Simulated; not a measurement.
# Cost against accuracy in the optics of Cs2TiF6, part 2 of 2

How far do the settings move the optical read-outs of Cs2TiF6?

DFT, LDA, plane-wave PAW, default files, scalar-relativistic, independent-particle optical response without local fields.

So far. Step 5 (Scissors of 1.2 eV): ε∞ goes from 2.81 to 2.63, the least direct gap goes from 5.11 to 6.31 eV, the onset goes from 5.14 to 6.32 eV and the main peak goes from 5.74 to 6.94 eV, at about the same cost.

## Step 6: Scissors of 1.6 eV (continued)

The Im ε, E ∥ x or y has structure finer than the step of the table below, so its rows give means over 0.5 eV, whole bins alone (the curve runs from 0 to 14 eV). Peaks (eV: height): base run 5.75: 6.01, 6.60: 1.51, 8.35: 5.45, 9.20: 4.53, 11.45: 2.30, 13.75: 5.07; scissors of 1.6 eV 7.35: 6.01, 8.20: 1.51, 9.95: 5.45, 10.80: 4.53, 13.05: 2.30.

The runs together, line E ∥ x or y. Im ε, E ∥ x or y against photon energy; means over each step:

```csv
photon energy (eV),base run,scissors of 1.6 eV
4.5,0,0
5.0,0.0415,0
5.5,2.52,0
6.0,3.14,0
6.5,0.891,0.0102
7.0,0.110,1.41
7.5,0.0675,4.23
8.0,1.47,0.756
8.5,2.76,0.285
9.0,3.11,0.0371
9.5,2.65,0.907
10.0,1.59,3.21
10.5,1.49,2.36
11.0,1.80,3.22
11.5,2.14,1.63
12.0,1.66,1.46
12.5,1.51,1.74
13.0,2.52,2.11
13.5,4.68,1.76
```

ε∞ goes from 2.81 to 2.58, the least direct gap goes from 5.11 to 6.71 eV, the onset goes from 5.14 to 6.72 eV and the main peak goes from 5.74 to 7.34 eV, at about the same cost.

## Step 7: Scissors of 2 eV

Input file input.yaml:

```yaml
crystal:
  lattice:
    - [6.213, 0.0, 0.0]
    - [-3.1065, 5.3806158337, 0.0]
    - [0.0, 0.0, 5.004]
  atoms:
    - { symbol: Cs, position: [0.3333333333, 0.6666666667, 0.6928] }
    - { symbol: Cs, position: [0.6666666667, 0.3333333333, 0.3072] }
    - { symbol: Ti, position: [0.0, 0.0, 0.0] }
    - { symbol: F, position: [0.856, 0.712, 0.7917] }
    - { symbol: F, position: [0.288, 0.144, 0.7917] }
    - { symbol: F, position: [0.856, 0.144, 0.7917] }
    - { symbol: F, position: [0.712, 0.856, 0.2083] }
    - { symbol: F, position: [0.144, 0.288, 0.2083] }
    - { symbol: F, position: [0.144, 0.856, 0.2083] }
kpoints:
  mp_grid: { grid: [5, 5, 5] }
scf:
  occupations: { method: fixed }
hamiltonian:
  xc: lda
  pseudopotentials: { kind: paw }
output:
  optics:
    e_range: [0, 14]
    de: 0.05
    sigma: 0.1
    scissors: 2.0
    nscf_kmesh: { grid: [6, 6, 5] }
    bands: { spectra_wanted_up_to: 14 }
```

Command:

```
dft run input.yaml --threads 4 --pin off --max-ram 8192MiB --backend cpu --events-out ev --progress --plain --runs-dir out
```

Numbers of over 12 decimals in the logs are rounded to 6 here.

Log:

```text
[...]
Crystal: 9 atoms, lattice volume = 167.283 Å³
Basis set: ecut = 420 eV, 3287 PW (Γ)
Bands: 45, of which v1, the nominal top of the filled ones, is band 36 counted from 1 (35 counted from 0)
[...]
k-points: 19 of 125
[...]
SCF 1 converged in 10 iterations: F = -18235.601349 eV  dr2 = 1.42e-12
[...]
SCF converged after 10 iterations
Free energy (F): -18235.601349 eV
[...]
Fermi energy:    1.371127 eV
[...]
(head of the table of spectra)
# eps_inf(xx yy zz) = 2.550236 2.550236 2.486633
# eps_inf_bands = all
# eps_inf_summed_bands(xx yy zz) = 2.353465 2.353465 2.282065
# eps_inf_completed(xx yy zz) = 2.550236 2.550236 2.486633
# k_sum = mesh_cells
# eps2_relative_error = 0.0020
# eps_inf_relative_error = 0.0039
# f_sum_n_eff(xx yy zz) = 29.298306 29.298306 28.694670 of n_electrons = 72.000000
# f_sum_n_eff_momentum_only(xx yy zz) = 26.098945 26.098945 25.594831
# n_bands = 72
# n_bands_set_by = photon_energy
# valid_up_to_ev = 20.059082
[...]
# evaluated_top_ev = 76.100000
# all_electron_strengths = true
# band_completion = completed
# lanczos_steps = 11
# wanted_up_to_ev = 14.000000
# change_inside_cells = 0.0015 (estimated)
```

The job ended after 2.1 min (4 threads of Intel Xeon at 2.50GHz (Skylake/Cascade Lake), shared host; peak memory 1.7 GiB).

This step gave:

| Quantity | Value |
| --- | --- |
| electronic dielectric constant ε∞, mean over x, y and z (by symmetry where fewer were run) | 2.529 |
| absorption onset, first axis (α over 10⁴ cm⁻¹, or the direct gap if that lies higher) | 7.118 eV |
| main peak of Im epsilon, first axis | 7.745 eV |
| centre of weight of the strongest loss peak in the window | 8.15 eV |
| least direct gap on the mesh | 7.113 eV |
| bands summed | 72 |
| spectra valid up to | 20.06 eV |
| electrons in the f-sum | 29.30 |

The Im ε, E ∥ x or y has structure finer than the step of the table below, so its rows give means over 0.25 eV, whole bins alone (the curve runs from 0 to 14 eV). Peaks (eV: height): base run 5.750: 6.01, 6.600: 1.51, 8.350: 5.45, 9.200: 4.53, 11.450: 2.30, 13.750: 5.07; scissors of 2 eV 7.750: 6.01, 8.600: 1.51, 10.350: 5.45, 11.200: 4.53, 13.450: 2.30.

The runs together, line E ∥ x or y. The Im ε, E ∥ x or y by photon energy; means over each step:

| photon energy (eV) | base run | scissors of 2 eV |
| --- | --- | --- |
| 4.75 | 0 | 0 |
| 5.00 | 0.0137 | 0 |
| 5.25 | 0.224 | 0 |
| 5.50 | 2.16 | 0 |
| 5.75 | 5.50 | 0 |
| 6.00 | 3.31 | 0 |
| 6.25 | 0.310 | 0 |
| 6.50 | 1.15 | 0 |
| 6.75 | 0.638 | 0 |
| 7.00 | 0.0671 | 0.0137 |
| 7.25 | 0.0329 | 0.224 |
| 7.50 | 0.0376 | 2.16 |
| 7.75 | 0.339 | 5.51 |
| 8.00 | 1.30 | 3.31 |
| 8.25 | 3.87 | 0.310 |
| 8.50 | 2.67 | 1.15 |
| 8.75 | 1.07 | 0.638 |
| 9.00 | 3.29 | 0.0671 |
| 9.25 | 4.28 | 0.0329 |
| 9.50 | 2.44 | 0.0376 |
| 9.75 | 1.70 | 0.339 |
| 10.00 | 1.59 | 1.30 |
| 10.25 | 1.44 | 3.87 |
| 10.50 | 1.46 | 2.67 |
| 10.75 | 1.64 | 1.07 |
| 11.00 | 1.82 | 3.29 |
| 11.25 | 1.95 | 4.28 |
| 11.50 | 2.23 | 2.44 |
| 11.75 | 1.89 | 1.70 |
| 12.00 | 1.67 | 1.59 |
| 12.25 | 1.47 | 1.44 |
| 12.50 | 1.47 | 1.46 |
| 12.75 | 1.72 | 1.64 |
| 13.00 | 2.33 | 1.82 |
| 13.25 | 4.03 | 1.95 |
| 13.50 | 4.69 | 2.23 |
| 13.75 | 4.91 | 1.89 |

ε∞ goes from 2.81 to 2.53, the least direct gap goes from 5.11 to 7.11 eV, the onset goes from 5.14 to 7.12 eV and the main peak goes from 5.74 to 7.74 eV, at about the same cost.

## Step 8: The ladder

Times are for 4 threads of Intel Xeon at 2.50GHz (Skylake/Cascade Lake), shared host. The series side by side:

| no. | run | least direct gap on the mesh (eV) | absorption onset, first axis (α over 10⁴ cm⁻¹, or the direct gap if that lies higher) (eV) | main peak of Im epsilon, first axis (eV) | centre of weight of the strongest loss peak in the window (eV) | time | memory (GiB) |
| --- | --- | --- | --- | --- | --- | --- | --- |
| 1 | spectrum | 5.113 | 5.140 | 5.745 | 6.15 | 2.5 min | 1.8 |
| 2 | scissors of 0.4 eV | 5.513 | 5.534 | 6.145 | 6.550 | 2.5 min | 1.8 |
| 3 | scissors of 0.8 eV | 5.913 | 5.929 | 6.545 | 6.950 | 2.4 min | 1.8 |
| 4 | scissors of 1.2 eV | 6.313 | 6.325 | 6.945 | 7.35 | 2.4 min | 1.7 |
| 5 | scissors of 1.6 eV | 6.713 | 6.721 | 7.345 | 7.750 | 2.2 min | 1.7 |
| 6 | scissors of 2 eV | 7.113 | 7.118 | 7.745 | 8.15 | 2.1 min | 1.7 |

## Step 9: What came out

```json
{
  "electronic dielectric constant ε∞, mean over x, y and z (by symmetry where fewer were run) (independent particles)": "2.81",
  "absorption onset, first axis (α over 10⁴ cm⁻¹, or the direct gap if that lies higher)": "5.14 eV",
  "main peak of Im epsilon, first axis": "5.74 eV",
  "centre of weight of the strongest loss peak in the window, first axis": "6.15 eV"
}
```

In words: ε∞ moves most in “scissors of 2 eV” (-10 %), “scissors of 1.6 eV” (-8 %) and “scissors of 1.2 eV” (-7 %). The absorption coefficient passes 10⁴ cm⁻¹ at 5.14 eV, in the ultraviolet, so the visible is passed. Across the runs of step 8 the least direct gap on the mesh runs from 5.11 eV (spectrum) to 7.11 eV (scissors of 2 eV). Excitons and phonon-assisted transitions are missing, and so are local fields; LDA gaps are as a rule too small, which pulls the onset down and ε∞ up. In the base run ε includes the program's bounded estimate of what the bands above those summed add. Spin-orbit coupling is left out although heavy atoms are present.

[Logs are printed without paths, hosts, clocks, repeated set-up lines and the standing remarks that a program may print on its own settings, such as how far it seeks lower states.]

[Hosts, paths, dates, database ids (printed as entryN), source tags and the programs' standing remarks are cut or masked in the printed files.]
